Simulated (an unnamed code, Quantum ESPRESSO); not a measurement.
# Simulated XPS, UPS and emission spectra of ZnInGaO4, part 4 of 7

Wanted: projected DOS of ZnInGaO4, weighted into photoemission and X-ray emission spectra, at several levels of theory.

The unnamed code and Quantum ESPRESSO 7.5; DFT, PBE, plane-wave PAW, default files, scalar-relativistic (the session's first sound run).

So far. Step 4 (With LDA): At this level the gap is 0.98 eV on the path. Step 5 (The same cell in Quantum ESPRESSO): At this level the gap is 1.08 eV on the k-mesh of the self-consistent run, which can miss the band edges.

## Step 6: Quantum ESPRESSO: denser mesh

Level of this step: DFT, PBE, plane waves, ultrasoft GBRV pseudopotentials, scalar-relativistic (Quantum ESPRESSO).

The levels for the density of states are solved on the fixed potential, without another SCF cycle.

File nscf.in:

```
&control
  calculation = 'nscf'
  prefix = 'pes'
  outdir = './tmp'
  pseudo_dir = './pp'
  verbosity = 'high'
/
&system
  ibrav = 0
  nat = 7
  ntyp = 4
  ecutwfc = 40.0
  ecutrho = 200.0
  occupations = 'smearing'
  nbnd = 56
  smearing = 'fd'
  degauss = 0.00147
/
&electrons
  conv_thr = 7e-09
  mixing_beta = 0.5
  electron_maxstep = 120
  diago_full_acc = .true.
/
ATOMIC_SPECIES
In 114.8180 in_pbe_v1.4.uspp.F.UPF
Ga 69.7230 ga_pbe_v1.4.uspp.F.UPF
Zn 65.3800 zn_pbe_v1.uspp.F.UPF
O 15.9990 o_pbe_v1.2.uspp.F.UPF
CELL_PARAMETERS angstrom
 1.680326868 0.970137169 8.713405462
 -1.680326868 0.970137169 8.713405462
 0.000000000 -1.940274339 8.713405462
ATOMIC_POSITIONS crystal
In 0.002768000 0.002768000 0.002768000
Ga 0.787034000 0.787034000 0.787034000
Zn 0.218382000 0.218382000 0.218382000
O 0.863599000 0.863599000 0.863599000
O 0.121717000 0.121717000 0.121717000
O 0.711358000 0.711358000 0.711358000
O 0.295143000 0.295143000 0.295143000
K_POINTS automatic
12 12 12 0 0 0
```

Command:

```sh
$ OMP_NUM_THREADS=1 mpirun -n 4 pw.x -nk 4 -in nscf.in > nscf.out
```

The program printed:

```text
[banner, memory and clock lines left out]
Program PWSCF v.7.5 starts

          URL

     Atomic positions and unit cell read from directory:
     ./tmp/pes.save/

     Message from routine setup:
     using ibrav=0 with symmetry is DISCOURAGED, use correct ibrav instead

     G-vector sticks info

     bravais-lattice index     =            0
     lattice parameter (alat)  =      16.8692  a.u.
     unit-cell volume          =     575.1256 (a.u.)^3
     number of atoms/cell      =            7
     number of atomic types    =            4
     number of electrons       =        76.00
     number of Kohn-Sham states=           56
     kinetic-energy cutoff     =      40.0000  Ry
     charge density cutoff     =     200.0000  Ry
     Exchange-correlation= SLA  PW   PBE  PBE
                           (   1   4   3   4   0   0   0)

     celldm(1)=  16.869243  celldm(2)=   0.000000  celldm(3)=   0.000000
     celldm(4)=   0.000000  celldm(5)=   0.000000  celldm(6)=   0.000000

     crystal axes: (cart. coord. in units of alat)
               a(1) = (   0.188234   0.108677   0.976093 )
               a(2) = (  -0.188234   0.108677   0.976093 )
               a(3) = (   0.000000  -0.217353   0.976093 )

     reciprocal axes: (cart. coord. in units 2 pi/alat)
               b(1) = (  2.656275  1.533601  0.341498 )
               b(2) = ( -2.656275  1.533601  0.341498 )
               b(3) = (  0.000000 -3.067202  0.341498 )

     PseudoPot. # 1 for In read from file:
     ./pp/in_pbe_v1.4.uspp.F.UPF
     Pseudo is Ultrasoft + core correction, Zval = 13.0
     Generated by new atomic code, or converted to UPF format
     Using radial grid of  889 points,  6 beta functions with:
                l(1) =   0
                l(2) =   0
                l(3) =   1
                l(4) =   1
                l(5) =   2
                l(6) =   2
     Q(r) pseudized with  6 coefficients,  rinner =    1.400   1.400   1.400
                                                       1.400   1.400

     PseudoPot. # 2 for Ga read from file:
     ./pp/ga_pbe_v1.4.uspp.F.UPF
     Pseudo is Ultrasoft + core correction, Zval = 19.0
     Generated by new atomic code, or converted to UPF format
     Using radial grid of  871 points,  6 beta functions with:
                l(1) =   0
                l(2) =   0
                l(3) =   1
                l(4) =   1
                l(5) =   2
                l(6) =   2
     Q(r) pseudized with  8 coefficients,  rinner =    1.250   1.250   1.250
                                                       1.250   1.250

     PseudoPot. # 3 for Zn read from file:
     ./pp/zn_pbe_v1.uspp.F.UPF
     Pseudo is Ultrasoft, Zval = 20.0
     Generated by new atomic code, or converted to UPF format
     Using radial grid of  943 points,  6 beta functions with:
                l(1) =   0
                l(2) =   0
                l(3) =   1
                l(4) =   1
                l(5) =   2
                l(6) =   2
     Q(r) pseudized with  8 coefficients,  rinner =    1.100   1.100   1.100
                                                       1.100   1.100

     PseudoPot. # 4 for O  read from file:
     ./pp/o_pbe_v1.2.uspp.F.UPF
     Pseudo is Ultrasoft + core correction, Zval =  6.0
     Generated by new atomic code, or converted to UPF format
     Using radial grid of  737 points,  5 beta functions with:
                l(1) =   0
                l(2) =   0
                l(3) =   1
                l(4) =   1
                l(5) =   2
     Q(r) pseudized with  8 coefficients,  rinner =    0.900   0.900   0.900
                                                       0.900   0.900

     atomic species   valence    mass     pseudopotential
     In               13.00   114.81800     In( 1.00)
     Ga               19.00    69.72300     Ga( 1.00)
     Zn               20.00    65.38000     Zn( 1.00)
     O                 6.00    15.99900     O ( 1.00)

      6 Sym. Ops. (no inversion) found

                                    s                        frac. trans.

      isym =  1     identity

 cryst.   s( 1) = (     1          0          0      )
                  (     0          1          0      )
                  (     0          0          1      )

 cart.    s( 1) = (  1.0000000  0.0000000 -0.0000000 )
                  ( -0.0000000  1.0000000  0.0000000 )
                  ( -0.0000000 -0.0000000  1.0000000 )

      isym =  2     120 deg rotation - cryst. axis [0,0,1]

 cryst.   s( 2) = (     0          1          0      )
                  (     0          0          1      )
                  (     1          0          0      )

 cart.    s( 2) = ( -0.5000000 -0.8660254 -0.0000000 )
                  (  0.8660254 -0.5000000 -0.0000000 )
                  ( -0.0000000  0.0000000  1.0000000 )

      isym =  3     120 deg rotation - cryst. axis [0,0,-1]

 cryst.   s( 3) = (     0          0          1      )
                  (     1          0          0      )
                  (     0          1          0      )

 cart.    s( 3) = ( -0.5000000  0.8660254  0.0000000 )
                  ( -0.8660254 -0.5000000 -0.0000000 )
                  (  0.0000000  0.0000000  1.0000000 )

      isym =  4     inv. 180 deg rotation - cart. axis [1,0,0]

 cryst.   s( 4) = (     0          1          0      )
                  (     1          0          0      )
                  (     0          0          1      )

 cart.    s( 4) = ( -1.0000000  0.0000000 -0.0000000 )
                  (  0.0000000  1.0000000  0.0000000 )
                  (  0.0000000 -0.0000000  1.0000000 )

      isym =  5     inv. 180 deg rotation - cryst. axis [0,1,0]

 cryst.   s( 5) = (     1          0          0      )
                  (     0          0          1      )
                  (     0          1          0      )

 cart.    s( 5) = (  0.5000000  0.8660254  0.0000000 )
                  (  0.8660254 -0.5000000 -0.0000000 )
                  ( -0.0000000  0.0000000  1.0000000 )

      isym =  6     inv. 180 deg rotation - cryst. axis [1,1,0]

 cryst.   s( 6) = (     0          0          1      )
                  (     0          1          0      )
                  (     1          0          0      )

 cart.    s( 6) = (  0.5000000 -0.8660254 -0.0000000 )
                  ( -0.8660254 -0.5000000 -0.0000000 )
                  (  0.0000000  0.0000000  1.0000000 )

   Cartesian axes

     site n.     atom                  positions (alat units)
         1        In     tau(   1) = (  -0.0000000  -0.0000000   0.0081055  )
         2        Ga     tau(   2) = (  -0.0000000  -0.0000000   2.3046551  )
         3        Zn     tau(   3) = (   0.0000000  -0.0000000   0.6394834  )
[...]
occupation numbers
     1.0000   1.0000   1.0000   1.0000   1.0000   1.0000   1.0000   1.0000
     1.0000   1.0000   1.0000   1.0000   1.0000   1.0000   1.0000   1.0000
     1.0000   1.0000   1.0000   1.0000   1.0000   1.0000   1.0000   1.0000
     1.0000   1.0000   1.0000   1.0000   1.0000   1.0000   1.0000   1.0000
     1.0000   1.0000   1.0000   1.0000   1.0000   1.0000   0.0000   0.0000
     0.0000   0.0000   0.0000   0.0000   0.0000   0.0000   0.0000   0.0000
     0.0000   0.0000   0.0000   0.0000   0.0000   0.0000   0.0000   0.0000

          k = 0.0000-0.2556 0.0285 (  2464 PWs)   bands (ev):

  -114.3032 -84.0343 -84.0342 -83.9428 -68.5024 -68.5023 -68.4948  -9.7985
    -8.9135  -8.3503  -8.0069  -4.7280  -4.7248  -4.3807  -4.3749  -4.1646
[...]
occupation numbers
[...]
k = 0.0000-0.5112 0.0569 (  2464 PWs)   bands (ev):

[...]
occupation numbers
[...]
k = 0.0000-0.7668 0.0854 (  2464 PWs)   bands (ev):

[...]
occupation numbers
[...]
k = 0.0000-1.0224 0.1138 (  2456 PWs)   bands (ev):

[...]
occupation numbers
[...]
k = 0.0000-1.2780 0.1423 (  2457 PWs)   bands (ev):

[...]
occupation numbers
[...]
k = 0.0000 1.5336-0.1707 (  2464 PWs)   bands (ev):

[...]
occupation numbers
[...]
k =-0.2214-0.1278 0.0569 (  2456 PWs)   bands (ev):

[...]
occupation numbers
[...]
k =-0.2214-0.3834 0.0854 (  2469 PWs)   bands (ev):

[...]
occupation numbers
[...]
k =-0.2214-0.6390 0.1138 (  2475 PWs)   bands (ev):

[...]
occupation numbers
[...]
k =-0.2214-0.8946 0.1423 (  2460 PWs)   bands (ev):

[...]
occupation numbers
[...]
k =-0.2214-1.1502 0.1707 (  2449 PWs)   bands (ev):

[...]
occupation numbers
[...]
k =-0.2214 1.6614-0.1423 (  2450 PWs)   bands (ev):

[...]
occupation numbers
[...]
k =-0.2214 1.4058-0.1138 (  2451 PWs)   bands (ev):

[...]
occupation numbers
[...]
k =-0.2214 1.1502-0.0854 (  2454 PWs)   bands (ev):

[...]
occupation numbers
[...]
k =-0.2214 0.8946-0.0569 (  2461 PWs)   bands (ev):

[...]
occupation numbers
[...]
k =-0.2214 0.6390-0.0285 (  2473 PWs)   bands (ev):

[...]
k =-0.2214 0.3834 0.0000 (  2465 PWs)   bands (ev):

[...]
k =-0.4427-0.2556 0.1138 (  2470 PWs)   bands (ev):

[...]
k =-0.4427-0.5112 0.1423 (  2476 PWs)   bands (ev):

[...]
k =-0.4427-0.7668 0.1707 (  2464 PWs)   bands (ev):

[...]
k =-0.4427-1.0224 0.1992 (  2455 PWs)   bands (ev):

[...]
k =-0.4427 1.7892-0.1138 (  2447 PWs)   bands (ev):

[...]
k =-0.4427 1.5336-0.0854 (  2448 PWs)   bands (ev):

[...]
k =-0.4427 1.2780-0.0569 (  2450 PWs)   bands (ev):

[...]
k =-0.4427 1.0224-0.0285 (  2455 PWs)   bands (ev):

[...]
k =-0.4427 0.7668 0.0000 (  2465 PWs)   bands (ev):

[...]
k =-0.6641-0.3834 0.1707 (  2470 PWs)   bands (ev):

[...]
k =-0.6641-0.6390 0.1992 (  2463 PWs)   bands (ev):

[...]
k =-0.6641-0.8946 0.2277 (  2450 PWs)   bands (ev):

[...]
k =-0.6641 1.9170-0.0854 (  2451 PWs)   bands (ev):

[...]
k =-0.6641 1.6614-0.0569 (  2448 PWs)   bands (ev):

[...]
k =-0.6641 1.4058-0.0285 (  2437 PWs)   bands (ev):

[...]
k =-0.6641 1.1502 0.0000 (  2452 PWs)   bands (ev):

[...]
k =-0.8854-0.5112 0.2277 (  2453 PWs)   bands (ev):

[...]
k =-0.8854-0.7668 0.2561 (  2458 PWs)   bands (ev):

[...]
k =-0.8854 2.0448-0.0569 (  2442 PWs)   bands (ev):

[...]
k =-0.8854 1.7892-0.0285 (  2439 PWs)   bands (ev):

[...]
k =-0.8854 1.5336 0.0000 (  2446 PWs)   bands (ev):

[...]
k =-1.1068-0.6390 0.2846 (  2452 PWs)   bands (ev):

[...]
k =-1.1068 2.1726-0.0285 (  2454 PWs)   bands (ev):

[...]
k =-1.1068 1.9170 0.0000 (  2436 PWs)   bands (ev):

[...]
k = 1.3281 0.7668-0.3415 (  2468 PWs)   bands (ev):

[...]
k =-0.0000-0.0000 0.0854 (  2448 PWs)   bands (ev):

[...]
k =-0.0000-1.0224 0.1992 (  2450 PWs)   bands (ev):

[...]
k =-0.0000 1.7892-0.1138 (  2457 PWs)   bands (ev):

[...]
1.000
[... cut ...]
  1.0000
[...]
k = 0.8854 0.2556-0.1138 (  2458 PWs)   bands (ev):

[...]
k = 0.6641 0.3834-0.0854 (  2471 PWs)   bands (ev):

[...]
k =-0.0000-0.0000 0.1707 (  2460 PWs)   bands (ev):

[...]
k =-0.0000-0.2556 0.1992 (  2464 PWs)   bands (ev):

[...]
k =-0.0000-0.5112 0.2277 (  2477 PWs)   bands (ev):

[...]
k =-0.0000-0.7668 0.2561 (  2462 PWs)   bands (ev):

[...]
k =-0.0000 2.0448-0.0569 (  2451 PWs)   bands (ev):

[...]
k =-0.0000 1.7892-0.0285 (  2454 PWs)   bands (ev):

[...]
k =-0.0000 1.5336 0.0000 (  2451 PWs)   bands (ev):

[...]
k =-0.0000 1.2780 0.0285 (  2454 PWs)   bands (ev):

[...]
occupation numbers
[...]
k =-0.0000 1.0224 0.0569 (  2461 PWs)   bands (ev):

[...]
occupation numbers
[...]
k =-0.2214-0.1278 0.2277 (  2460 PWs)   bands (ev):

[...]
occupation numbers
[...]
k =-0.2214-0.3834 0.2561 (  2471 PWs)   bands (ev):

[...]
occupation numbers
[...]
k =-0.2214-0.6390 0.2846 (  2467 PWs)   bands (ev):

[...]
occupation numbers
[...]
k =-0.2214 2.1726-0.0285 (  2458 PWs)   bands (ev):

[...]
occupation numbers
[...]
k =-0.2214 1.9170 0.0000 (  2457 PWs)   bands (ev):

[...]
occupation numbers
[...]
k =-0.2214 1.6614 0.0285 (  2455 PWs)   bands (ev):

[...]
occupation numbers
[...]
1.0000   1.0000   1.0000   1.0000   1.0000   1.0000   1.0000   1.0000
     1.0000   1.0000   1.0000   1.0000   1.0000   1.0000   1.0000   1.0000
     1.0000   1.0000   1.0000   1.0000   1.0000   1.0000   0.0000   0.0000
     0.0000   0.0000   0.0000   0.0000   0.0000   0.0000   0.0000   0.0000
     0.0000   0.0000   0.0000   0.0000   0.0000   0.0000   0.0000   0.0000

          k =-0.2214 1.4058 0.0569 (  2454 PWs)   bands (ev):

  -114.3031 -84.0343 -84.0341 -83.9428 -68.5035 -68.5026 -68.4947  -9.1419
    -8.5933  -8.2433  -8.0625  -4.5256  -4.4638  -4.3932  -4.3837  -4.0755
    -4.0389  -3.9429  -3.7804  -3.6604  -3.0609   1.9188   3.4585   3.7978
     3.9643   4.0254   4
```

This step gave:

| Quantity | Value |
| --- | --- |
| Fermi energy | 9.289 eV |

[end of part 4 of 7]

[Logs are printed without paths, hosts, clocks, repeated set-up lines and the standing remarks that a program may print on its own settings, such as how far it seeks lower states.]

[Hosts, paths, dates, database ids (printed as entryN), source tags and the programs' standing remarks are cut or masked in the printed files.]

[Maps of the electrostatic potential energy from the unnamed code leave out the sawtooth potential of an applied field or a dipole correction, so their vacuum need not be flat; work functions include it.]

[Peak lists hold at most the 14 tallest peaks of each spectrum; further lines can be left out.]
